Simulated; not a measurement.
```xyz
5
Lattice="4.343 0.000 0.000 0.000 3.973 0.000 0.000 0.000 18.640" Properties=species:S:1:pos:R:3 subject="Optical response of a layer of MgVBr2O" method="DFT, PBE+U, plane-wave PAW, default files, scalar-relativistic, independent-particle optical response without local fields (and 2 further levels or steps)" program="unnamed code" settings_of_one_run="response mesh 10×10×1, line width 0.1 eV, cutoff 420 eV, Gaussian occupations, smearing width 0.02 eV, geometry relaxed, collinear spin, starting moments 0 0 2 0 0 μB" cost="3 runs, 4.1 min in all on 4 threads of Arm Neoverse V2, shared host (the runs of this entry)" notes="The run is spin-polarised, with a total moment of 3.00 μB a cell (absolute 3.14). Values taken over the cell’s volume include its vacuum. The program’s warnings: near symmetry operations not taken, optics gap not shown off mesh and structure snapped to symmetry. Excitons and phonon-assisted transitions are missing, and so are local fields. The magnetic state comes from one start and need not be the lowest." gap_on_the_path="2.44 eV" static_polarisability_along_x="1.43 Å" onset_0p5_absorbance_or_the_direct_gap_if_higher="4.24 eV" strongest_absorbance_peak="7.89 eV" peak_absorbance="15.3 %"
Br    0.000    0.000    7.498
Br    0.000    0.000   11.142
V     0.000    1.987    9.320
Mg    2.171    0.000    9.320
O     2.172    1.987    9.320
```

[Logs are printed without paths, hosts, clocks, repeated set-up lines and the standing remarks that a program may print on its own settings, such as how far it seeks lower states.]

[Hosts, paths, dates, database ids (printed as entryN), source tags and the programs' standing remarks are cut or masked in the printed files.]
